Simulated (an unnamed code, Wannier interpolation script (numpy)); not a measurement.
# Nb: Hall response under strain

Aim: follow the Hall conductivities of Nb as the cell is strained.

Program: the unnamed code. Level of theory: PBE, plane waves, spinors with spin–orbit coupling; Wannier interpolation. Results are calculated unless marked as measured.

The database entry behind the starting cell differs from later determinations by our own check (about 0.8 % long, hydrogen-cycled sample), so it need not match the best structure at ambient conditions.

### Step 1. The structure

Symmetry: Im-3m, No. 229, cubic system. The conventional cell has a = 3.328 Å, b = 3.328 Å, c = 3.328 Å, α = 90.00°, β = 90.00°, γ = 90.00°. Nearest to Nb lie 8 Nb at 2.88 Å.

The cell is taken from the Crystallography Open Database. 

### Step 2. Self-consistent run, the unnamed code

Without spin–orbit coupling the spin Hall conductivity of a non-magnetic crystal vanishes, so the run uses two-component states. It also sets the energy scale for the windows of the Wannier step. A path through the zone is solved too, as a test for the model.

File input.yaml:

```yaml
crystal:
  lattice:
    - [-1.66395, 1.66395, 1.66395]
    - [1.66395, -1.66395, 1.66395]
    - [1.66395, 1.66395, -1.66395]
  atoms:
    - { symbol: Nb, position: [0.0, 0.0, 0.0] }
kpoints:
  mp_grid: { grid: [9, 9, 9] }
  band_path:
    path:
      - [0.0, 0.0, 0.0]
      - [0.5, -0.5, 0.5]
      - [0.0, 0.0, 0.5]
      - [0.0, 0.0, 0.0]
      - [0.25, 0.25, 0.25]
      - [0.5, -0.5, 0.5]
    npoints: 15
scf:
  occupations: { method: fermi_dirac, width: 0.05 }
  n_extra_bands: 15
  max_iter: 120
hamiltonian:
  xc: pbe
magnetization:
  noncollinear: true
  spin_orbit: true
output:
  write_bands: true
  eigenvalues: true
checkpoint:
  write: ck
```

Run with:

```
$ dft run input.yaml --threads 2 --pin off --max-ram 5120MiB --backend cpu --events-out ev --progress --plain --runs-dir out
```

Numbers of over 12 decimals in the logs are rounded to 6 here.

The program printed:

```text
scf.n_extra_bands = 15 over 13 filled bands (N_el = 13.0): the run solves 28 bands
Engine: dft, aarch64-unknown-linux-gnu
Pseudopotentials: kind: paw_fr
Pseudopotential: Nb, paw_fr, valence charge 13, recommended cutoff 420 eV (normal), Nb.paw#standard-fr
Functional definition: PBE
  parameter kappa = 0.804
  parameter beta = 0.066725
  exchange = pbe_x(kappa = kappa, mu = beta*pi^2/3)
[...]
k-point 0: bands = [... 9 lower, 11.4460, 17.6491, 17.6491, 17.6491, 17.6491, 17.7592, 17.7592, 20.5261, ... 11 higher]
  k-point 1: bands = [... 9 lower, 11.9281, 17.3926, 17.3926, 17.5931, 17.5931, 18.1615, 18.1615, 20.1508, ... 11 higher]
  k-point 2: bands = [... 9 lower, 13.0768, 16.7533, 16.7533, 17.2488, 17.2488, 19.4920, 19.4920, 19.9590, ... 11 higher]
  k-point 34: bands = [... 9 lower, 13.8540, 13.9270, 13.9270, 21.8799, 21.8799, 22.0172, 22.0172, 22.5517, ... 11 higher]
[key lines of the parts left out:]
SCF converged after 7 iterations
Magnetization: |M| = 0.0000 μB,  M = (+0.0000, +0.0000, +0.0000) μB
Free energy (F): -4553.296242 eV
Fermi energy:    17.315899 eV
```

It took 2.8 s on 2 threads of Arm Neoverse V2, shared host; peak memory 0.3 GiB; 5.4 s of CPU time.

Numbers from this step:

```yaml
fermi_energy: 17.32 eV
```

The run, held to time reversal, converged; its Fermi energy lies at 17.32 eV on this program's zero.

### Step 3. The Wannier set

The dense sums are done on a tight-binding model made from this coarse mesh. The frozen window covers the Fermi energy, where the model has to be best; the outer window reaches high to give the trial orbitals states to project on.

Trial orbitals: Nb 5s, Nb 5p and Nb 4d (18 spinor functions). The windows are counted from the Fermi energy of the run before: outer to 35.7 eV above it, frozen to 3.0 eV.

input.yaml, the sections that differ from step 2:

```yaml
kpoints:
  mp_grid: { grid: [9, 9, 9] }
checkpoint:
  read: ck
output:
  wannier:
    kmesh: [6, 6, 6]
    projections:
      - { species: Nb, l: s, shell: 5 }
      - { species: Nb, l: p, shell: 5 }
      - { species: Nb, l: d, shell: 4 }
    seedname: w
    disentanglement:
      window: [11.3, 52.98]
      frozen_window: [11.3, 20.32]
      conv_tol: 1.0e-07
      mix: 1.0
    minimise: true
    conv_tol: 1.0e-05
    max_iter: 1500
    write_tb: true
# crystal, scf, hamiltonian, magnetization: as in step 2
```

The program printed:

```text
Nb: the file doesn't list 5p, so it is added from the neutral free atom; the dataset's partial waves leave at most 1.7e-3 of an orbital's norm unspanned inside its sphere
[...]
Crystal: 1 atoms, lattice volume = 18.428 Å³
Basis set: ecut = 420 eV, 369 PW (Γ)
Bands: 28, of which v1, the nominal top of the filled ones, is band 13 counted from 1 (12 counted from 0)
[...]
WARN: <dir> 2038 periodic images of 2038 elements of H(R) lie 4.88e-4 to 1.95e-3 Å beyond their element's nearest image, near the 9.77e-4 Å window within which an element is shared among its images; whether they share it moves the interpolated H(k) by 3.6e-2 eV (Frobenius norm, root mean square over the Brillouin zone); at the model's own mesh points H(k) does not change
[key lines of the parts left out:]
SCF converged after 2 iterations
Magnetization: |M| = 0.0000 μB,  M = (+0.0000, +0.0000, +0.0000) μB
Free energy (F): -4553.296242 eV
Fermi energy:    17.315893 eV
```

Wall time 15 s (2 threads); peak memory 0.65 GiB; 26 s of CPU time.

Read from the output:

| Item | Value |
| --- | --- |
| gauge-invariant spread | 18.81 Å² |
| total spread | 22.42 Å² |
| line searches of the spread | 41 |
| subspace iterations | 39 |
| mean miss of frozen states between mesh points | 0.005198 eV |

### Step 4. Berry-phase sums

The spin Berry curvature peaks sharply where spin–orbit coupling splits states near the Fermi energy, so the sum is repeated on finer meshes, and a temperature smooths the occupation step.

A script picks the subspace from the projections, lowers the spread by a short descent, and takes spin and orbital operators from the orthonormalised projections. Pairs of states closer than 0.02 eV are damped in the spin and orbital sums (the key broadening serves the optics alone). Meshes are rounded to multiples of the Wannier mesh, and the results are averaged over the point group, which imposes its zeros and equalities. The tops of the windows are set anew from the energies on the Wannier mesh. The key l_leaves_out drops the listed p shells from the orbital operator. 

File berry.in:

```
seed = w
model = projections
fermi_energy = 17.31590
temperature = 100
threads = 2
electrons = 5
meshes = 36 36 36  72 72 72  108 108 108
reduce_mesh = true
outer_window = 11.3 52.22
frozen_window = 11.3 20.32
subspace_iterations = 15
spread_steps = 150
start = atomic
l_leaves_out = 2  # p shells of the metals
broadening = 0.05
bands_file = bands.tsv
path = 0 0 0  0.5 -0.5 0.5  0 0 0.5  0 0 0  0.25 0.25 0.25  0.5 -0.5 0.5
check_window = 1.5
```

Run with:

```
$ python berry.py berry.in
```

The program printed:

```text
Wannier interpolation of Berry-phase quantities

 bands 44, functions 18, k-points 216 (6 6 6), neighbours 12
 states in the outer window: 30 to 34; frozen: 4 to 10
 subspace: Omega_I = 19.0404 A^2 after 15 iterations; least singular value of the projections 3.43e-02; spread descent 27 steps; share on the trial orbitals 0.9861
 total spread 31.0719 A^2
   n      centre (A)                     spread (A^2)
   1    0.0000    0.0000    0.0000     2.2025
   2    0.0000    0.0000    0.0000     2.2025
   3    0.0000    0.0000    0.0000     2.6089
   4    0.0000    0.0000    0.0000     2.6089
   5    0.0000    0.0000    0.0000     2.6091
   6    0.0000    0.0000    0.0000     2.6091
[...]
sums are averaged over 96 operations of the point group (48 with time reversal)
 Fermi level of the model for 5 electrons at 100 K: 17.3087 eV (-7 meV from the typed one)

 bands on the path within 1.5 eV of the Fermi level: miss against the run's own, r.m.s. 13.3 meV, largest 51 meV (522 levels)
 model ready after 8 s

 anomalous Hall conductivity at the Fermi level (S/cm)
   mesh            T = 0: yz          zx          xy    |  T: yz          zx          xy       seconds   points summed
   36   36   36          0.0         0.0         0.0  |         0.0         0.0         0.0      11.5     46656
   72   72   72          0.0         0.0         0.0  |         0.0         0.0         0.0       4.5     15552
  108  108  108          0.0         0.0         0.0  |         0.0         0.0         0.0      10.1     42120
 mesh 36 36 36: spin Hall z:xy x:yz y:zx     -77.7     -77.7     -77.7; orbital    4089.7    4089.7    4089.7; Nernst   0.000   0.000   0.000
 mesh 72 72 72: spin Hall z:xy x:yz y:zx     -73.8     -73.8     -73.8; orbital    4085.9    4085.9    4085.9; Nernst   0.000   0.000   0.000
 mesh 108 108 108: spin Hall z:xy x:yz y:zx     -74.3     -74.3     -74.3; orbital    4086.9    4086.9    4086.9; Nernst   0.000   0.000   0.000
 largest part removed by the averaging on the shifted mesh 36 36 36 (noise of model and mesh): ahc 0, shc 21, ohc 198

 at the Fermi level, T = 100 K: states below 5.000, density of states 1.542 /eV a cell
[...]
plasma energies xx yy zz (eV):    8.947    8.947    8.947
[...]
spin Hall conductivity ((hbar/e) S/cm); rows current, columns field
   x         0.0        0.0        0.0
             0.0        0.0      -74.3
             0.0       74.3        0.0
   y         0.0        0.0       74.3
             0.0        0.0        0.0
           -74.3        0.0        0.0
   z         0.0      -74.3        0.0
            74.3        0.0        0.0
             0.0        0.0        0.0
 orbital (atom-centred) Hall conductivity ((hbar/e) S/cm); rows current, columns field
   x         0.0        0.0        0.0
             0.0        0.0     4086.9
             0.0    -4086.9        0.0
   y         0.0        0.0    -4086.9
             0.0        0.0        0.0
          4086.9        0.0        0.0
   z         0.0     4086.9        0.0
         -4086.9        0.0        0.0
             0.0        0.0        0.0
[...]
done after 34 s
```

Elapsed: 34 s, on 2 threads; peak memory 0.42 GiB; 62 s of CPU time.

The model follows the run's bands within 1.5 eV of the Fermi energy to 13 meV r.m.s. and 51 meV at worst, inside the 50 and 400 meV that were set as limits.

On the meshes from coarse to fine the spin Hall component z:xy at 100 K reads -78, -74 and -74 (hbar/e) S/cm. The last step changes it by under 1 %, so at the Fermi energy the sum has settled for this model.

T = 100 K, mesh [108, 108, 108]. The spin Hall conductivity, z:xy = x:yz = y:zx by shift of the Fermi energy, zero at the neutral filling:

| shift of the Fermi energy (eV) | spin Hall conductivity, z:xy = x:yz = y:zx ((hbar/e) S/cm) |
| --- | --- |
| -1.50 | 477 |
| -1.40 | 229 |
| -1.35 | 140 |
| -1.25 | -9.3 |
| -1.20 | -46 |
| -1.10 | -113 |
| -1.00 | -196 |
| -0.95 | -259 |
| -0.85 | -366 |
| -0.75 | -423 |
| -0.70 | -362 |
| -0.60 | -300 |
| -0.55 | -492 |
| -0.45 | -513 |
| -0.35 | -198 |
| -0.30 | -152 |
| -0.20 | -94.8 |
| -0.10 | -75.1 |
| -0.05 | -71.3 |
| 0.00 | -74.3 |
| 0.05 | -82 |
| 0.10 | -95.5 |
| 0.20 | -167 |
| 0.30 | -301 |
| 0.35 | -292 |
| 0.45 | -360 |
| 0.55 | -395 |
| 0.60 | -381 |
| 0.70 | -352 |
| 0.75 | -339 |
| 0.85 | -322 |
| 0.95 | -310 |
| 1.00 | -307 |
| 1.10 | -297 |
| 1.20 | -280 |
| 1.25 | -272 |
| 1.35 | -266 |
| 1.40 | -263 |
| 1.50 | -257 |

### Step 5. SCF on spinors, the unnamed code

The cell is changed (volume strain -0.060, counted from the unstrained cell), and the chain is run anew.

The cell differs from the one that the last finished run ended in (a 2.882 → 2.823 Å, b 2.882 → 2.823 Å, c 2.882 → 2.823 Å).

input.yaml, the sections that differ from step 3:

```yaml
crystal:
  lattice:
    - [-1.62998231, 1.62998231, 1.62998231]
    - [1.62998231, -1.62998231, 1.62998231]
    - [1.62998231, 1.62998231, -1.62998231]
  atoms:
    - { symbol: Nb, position: [0.0, 0.0, 0.0] }
kpoints:
  mp_grid: { grid: [9, 9, 9] }
  band_path:
    path:
      - [0.0, 0.0, 0.0]
      - [0.5, -0.5, 0.5]
      - [0.0, 0.0, 0.5]
      - [0.0, 0.0, 0.0]
      - [0.25, 0.25, 0.25]
      - [0.5, -0.5, 0.5]
    npoints: 15
output:
  write_bands: true
  eigenvalues: true
checkpoint:
  write: ck
# scf, hamiltonian, magnetization: as in step 3
```

Run with:

```
$ dft run input.yaml --threads 2 --pin off --max-ram 5120MiB --backend cpu --events-out ev --progress --plain --runs-dir out
```

The program printed:

```text
[...]
Crystal: 1 atoms, lattice volume = 17.322 Å³
Basis set: ecut = 420 eV, 321 PW (Γ)
Bands: 28, of which v1, the nominal top of the filled ones, is band 13 counted from 1 (12 counted from 0)
Symmetry: 48 space group operations + 48 with time reversal
[...]
k-points: 35 of 729
Projection manifold: j_resolved (fully-relativistic pseudo-atomic orbitals)
[...]
k-point 0: bands = [... 9 lower, 12.6267, 18.9129, 18.9129, 18.9129, 18.9129, 19.0236, 19.0236, 21.9963, ... 11 higher]
  k-point 1: bands = [... 9 lower, 13.1429, 18.6287, 18.6287, 18.8478, 18.8478, 19.4650, 19.4650, 21.5769, ... 11 higher]
  k-point 2: bands = [... 9 lower, 14.3312, 17.9316, 17.9316, 18.4987, 18.4987, 20.9092, 20.9092, 21.3828, ... 11 higher]
  k-point 34: bands = [... 9 lower, 14.7826, 14.8748, 14.8748, 23.5078, 23.5078, 23.6537, 23.6537, 24.2355, ... 11 higher]
[key lines of the parts left out:]
SCF converged after 7 iterations
Magnetization: |M| = 0.0000 μB,  M = (+0.0000, +0.0000, +0.0000) μB
Free energy (F): -4553.279749 eV
Fermi energy:    18.612182 eV
```

Run time: 2.7 s. Hardware: 2 threads; peak memory 0.3 GiB; 5.1 s of CPU time.

This step gave:

```yaml
fermi_energy: 18.61 eV
```

The run, held to time reversal, converged; its Fermi energy lies at 18.61 eV on this program's zero.

### Step 6. Overlaps and projections

The Wannier step is made anew for this run.

Trial orbitals: Nb 5s, Nb 5p and Nb 4d (18 spinor functions). The windows are counted from the Fermi energy of the run before: outer to 37.2 eV above it, frozen to 3.0 eV.

input.yaml, the sections that differ from step 5:

```yaml
kpoints:
  mp_grid: { grid: [9, 9, 9] }
checkpoint:
  read: ck
output:
  wannier:
    kmesh: [6, 6, 6]
    projections:
      - { species: Nb, l: s, shell: 5 }
      - { species: Nb, l: p, shell: 5 }
      - { species: Nb, l: d, shell: 4 }
    seedname: w
    disentanglement: { window: [12.48, 55.77], frozen_window: [12.48, 21.61] }
# crystal, scf, hamiltonian, magnetization: as in step 5
```

The program printed:

```text
[...]
Crystal: 1 atoms, lattice volume = 17.322 Å³
Basis set: ecut = 420 eV, 321 PW (Γ)
Bands: 28, of which v1, the nominal top of the filled ones, is band 13 counted from 1 (12 counted from 0)
Symmetry: 48 space group operations + 48 with time reversal
[...]
k-points: 35 of 729
Projection manifold: j_resolved (fully-relativistic pseudo-atomic orbitals)
[...]
k-point 0: bands = [... 9 lower, 12.6267, 18.9129, 18.9129, 18.9129, 18.9129, 19.0236, 19.0236, 21.9963, ... 11 higher]
  k-point 1: bands = [... 9 lower, 13.1429, 18.6287, 18.6287, 18.8478, 18.8478, 19.4650, 19.4650, 21.5769, ... 11 higher]
  k-point 2: bands = [... 9 lower, 14.3312, 17.9316, 17.9316, 18.4987, 18.4987, 20.9092, 20.9092, 21.3828, ... 11 higher]
  k-point 34: bands = [... 9 lower, 14.7826, 14.8748, 14.8748, 23.5078, 23.5078, 23.6537, 23.6537, 24.2355, ... 11 higher]
[key lines of the parts left out:]
SCF converged after 2 iterations
Magnetization: |M| = 0.0000 μB,  M = (+0.0000, +0.0000, +0.0000) μB
Free energy (F): -4553.279749 eV
Fermi energy:    18.612179 eV
```

The job ended after 9.6 s (2 threads; peak memory 0.66 GiB).

The run wrote the overlaps, projections and energies for the next step.

### Step 7. Berry-phase sums

The script again builds its own model from the overlaps and sums it.

File berry.in:

```
seed = w
model = projections
fermi_energy = 18.61218
temperature = 100
threads = 2
electrons = 5
meshes = 36 36 36  72 72 72  108 108 108
reduce_mesh = true
outer_window = 12.48 55.42
frozen_window = 12.48 21.61
subspace_iterations = 15
spread_steps = 150
start = atomic
l_leaves_out = 2  # p shells of the metals
broadening = 0.1
bands_file = bands.tsv
path = 0 0 0  0.5 -0.5 0.5  -0 0 0.5  0 0 0  0.25 0.25 0.25  0.5 -0.5 0.5
check_window = 1.5
```

Run with:

```
$ python berry.py berry.in
```

The program printed:

```text
Wannier interpolation of Berry-phase quantities

 bands 44, functions 18, k-points 216 (6 6 6), neighbours 12
 states in the outer window: 30 to 34; frozen: 4 to 10
 subspace: Omega_I = 18.5902 A^2 after 15 iterations; least singular value of the projections 2.99e-02; spread descent 27 steps; share on the trial orbitals 0.9848
 total spread 30.2022 A^2
   n      centre (A)                     spread (A^2)
   1    0.0000    0.0000    0.0000     2.1353
   2    0.0000    0.0000    0.0000     2.1353
   3    0.0000    0.0000    0.0000     2.5092
   4    0.0000    0.0000    0.0000     2.5092
   5    0.0000    0.0000    0.0000     2.5094
   6    0.0000    0.0000    0.0000     2.5094
[...]
sums are averaged over 96 operations of the point group (48 with time reversal)
 Fermi level of the model for 5 electrons at 100 K: 18.5963 eV (-16 meV from the typed one)

 bands on the path within 1.5 eV of the Fermi level: miss against the run's own, r.m.s. 13.4 meV, largest 68 meV (476 levels)
 model ready after 8 s

 anomalous Hall conductivity at the Fermi level (S/cm)
   mesh            T = 0: yz          zx          xy    |  T: yz          zx          xy       seconds   points summed
   36   36   36          0.0         0.0         0.0  |         0.0         0.0         0.0      10.9     46656
   72   72   72          0.0         0.0         0.0  |         0.0         0.0         0.0       3.8     15552
  108  108  108          0.0         0.0         0.0  |         0.0         0.0         0.0      10.1     42120
 mesh 36 36 36: spin Hall z:xy x:yz y:zx     -73.7     -73.7     -73.7; orbital    4269.5    4269.5    4269.5; Nernst   0.000   0.000   0.000
 mesh 72 72 72: spin Hall z:xy x:yz y:zx     -74.0     -74.0     -74.0; orbital    4262.7    4262.7    4262.7; Nernst   0.000   0.000   0.000
 mesh 108 108 108: spin Hall z:xy x:yz y:zx     -77.5     -77.5     -77.5; orbital    4272.4    4272.4    4272.4; Nernst   0.000   0.000   0.000
 largest part removed by the averaging on the shifted mesh 36 36 36 (noise of model and mesh): ahc 0, shc 20, ohc 42

 at the Fermi level, T = 100 K: states below 5.001, density of states 1.418 /eV a cell
[...]
plasma energies xx yy zz (eV):    9.381    9.381    9.381
[...]
spin Hall conductivity ((hbar/e) S/cm); rows current, columns field
   x         0.0        0.0        0.0
             0.0        0.0      -77.5
             0.0       77.5        0.0
   y         0.0        0.0       77.5
             0.0        0.0        0.0
           -77.5        0.0        0.0
   z         0.0      -77.5        0.0
            77.5        0.0        0.0
             0.0        0.0        0.0
 orbital (atom-centred) Hall conductivity ((hbar/e) S/cm); rows current, columns field
   x         0.0        0.0        0.0
             0.0        0.0     4272.4
             0.0    -4272.4        0.0
   y         0.0        0.0    -4272.4
             0.0        0.0        0.0
          4272.4        0.0        0.0
   z         0.0     4272.4        0.0
         -4272.4        0.0        0.0
             0.0        0.0        0.0
[...]
done after 32 s
```

Run time: 33 s. Hardware: 2 threads; peak memory 0.42 GiB; 59 s of CPU time.

The model follows the run's bands within 1.5 eV of the Fermi energy to 13 meV r.m.s. and 68 meV at worst, inside the 50 and 400 meV that were set as limits.

On the meshes from coarse to fine the spin Hall component z:xy at 100 K reads -74, -74 and -78 (hbar/e) S/cm. The last step changes it by about 5 %.

### Step 8. Self-consistent run, the unnamed code

The cell is changed (axial strain -0.040, counted from the unstrained cell), and the chain is run anew.

The cell differs from the one that the last finished run ended in (a 2.823 → 2.884 Å, b 2.823 → 2.884 Å, c 2.823 → 2.884 Å, α 109.5 → 107.9°, β 109.5 → 107.9°, γ 109.5 → 112.7°).

input.yaml, the sections that differ from step 6:

```yaml
crystal:
  lattice:
    - [-1.69826186, 1.69826186, 1.597392]
    - [1.69826186, -1.69826186, 1.597392]
    - [1.69826186, 1.69826186, -1.597392]
  atoms:
    - { symbol: Nb, position: [0.0, 0.0, 0.0] }
kpoints:
  mp_grid: { grid: [9, 9, 9] }
  band_path:
    path:
      - [0.0, 0.0, 0.0]
      - [0.0, 0.0, 0.5]
      - [-0.5, 0.5, 0.5]
      - [0.0, 0.0, 0.0]
      - [0.4711839993, 0.4711839993, -0.4711839993]
      - [-0.4711839993, 0.5288160007, 0.4711839993]
    npoints: 15
output:
  write_bands: true
  eigenvalues: true
checkpoint:
  write: ck
# scf, hamiltonian, magnetization: as in step 6
```

Run with:

```
$ dft run input.yaml --threads 2 --pin off --max-ram 5120MiB --backend cpu --events-out ev --progress --plain --runs-dir out
```

The program printed:

```text
[...]
Crystal: 1 atoms, lattice volume = 18.428 Å³
Basis set: ecut = 420 eV, 357 PW (Γ)
Bands: 28, of which v1, the nominal top of the filled ones, is band 13 counted from 1 (12 counted from 0)
Symmetry: 16 space group operations + 16 with time reversal
[...]
k-points: 75 of 729
Projection manifold: j_resolved (fully-relativistic pseudo-atomic orbitals)
[...]
k-point 0: bands = [... 9 lower, 11.4475, 17.2594, 17.2594, 17.9139, 17.9139, 17.9935, 17.9935, 20.0311, ... 11 higher]
  k-point 1: bands = [... 9 lower, 11.9092, 17.2361, 17.2361, 17.7047, 17.7047, 18.4045, 18.4045, 19.6730, ... 11 higher]
  k-point 2: bands = [... 9 lower, 13.0112, 17.0674, 17.0674, 17.1467, 17.1467, 19.4330, 19.4330, 19.6834, ... 11 higher]
  k-point 74: bands = [... 9 lower, 13.8296, 13.9402, 13.9402, 21.9692, 21.9692, 22.1146, 22.1146, 22.5169, ... 11 higher]
[key lines of the parts left out:]
SCF converged after 7 iterations
Magnetization: |M| = 0.0000 μB,  M = (+0.0000, +0.0000, +0.0000) μB
Free energy (F): -4553.277607 eV
Fermi energy:    17.370566 eV
```

Wall time 4.5 s (2 threads); peak memory 0.35 GiB; 8.6 s of CPU time.

Numbers from this step:

```
Fermi energy : 17.37 eV
```

The run, held to time reversal, converged; its Fermi energy lies at 17.37 eV on this program's zero.

(Continued in part 2 of 2.)

[Logs and program files are shortened in this print: banners, set-up blocks, solver, clock and traceback lines can be left out without a mark of their own.]

[Logs are printed without paths, hosts, clocks, repeated set-up lines and the standing remarks that a program may print on its own settings, such as how far it seeks lower states.]

[Hosts, paths, dates, database ids (printed as entryN), source tags and the programs' standing remarks are cut or masked in the printed files.]

[Where a cell is said to come from a database of computed structures, the database is the Materials Project.]

[Lattice constants of own cells that a recipe calls measured were typed without a cited source.]
